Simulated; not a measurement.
Computed results, one entry a study.

```xyz
4
Lattice="4.048 0.000 0.000 -2.024 3.506 0.000 0.000 0.000 5.123" Properties=species:S:1:pos:R:3 pbc="T T T" subject="Collinear magnetic orders of NiSn" method="PBEsol; plane-wave spin-polarised DFT, collinear, PAW, self-consistent single point; PAW set soft_1 (and 1 further level or step)" program="unnamed code" settings_of_one_run="cutoff 420 eV, 12×12×8 k-mesh, Fermi-Dirac occupations, smearing width 0.1 eV, search for lower states off, start orbitals atoms, PAW set soft 1" cost="2 runs, 25 s in all on 4 threads of Arm Neoverse V2, shared host (the runs of this entry)" notes="The program’s warnings: seeded moment not kept. Functional: PBEsol. The cell is a database entry; whether it is the phase that this substance takes at low temperature was not checked, so the results belong to this structure alone. The program’s own search for lower states was off in the run that this rests on." lowest_state_found="non-magnetic" starts_that_kept_a_moment="0 of 2"
Ni    0.000    0.000    0.000
Ni    0.000    0.000    2.562
Sn    0.000    2.337    1.281
Sn    2.024    1.169    3.842
```

[Logs and program files are shortened in this print: banners, set-up blocks, solver, clock and traceback lines can be left out without a mark of their own.]

[Logs are printed without paths, hosts, clocks, repeated set-up lines and the standing remarks that a program may print on its own settings, such as how far it seeks lower states.]

[Hosts, paths, dates, database ids (printed as entryN), source tags and the programs' standing remarks are cut or masked in the printed files.]

[Where a cell is said to come from a database of computed structures, the database is the Materials Project.]
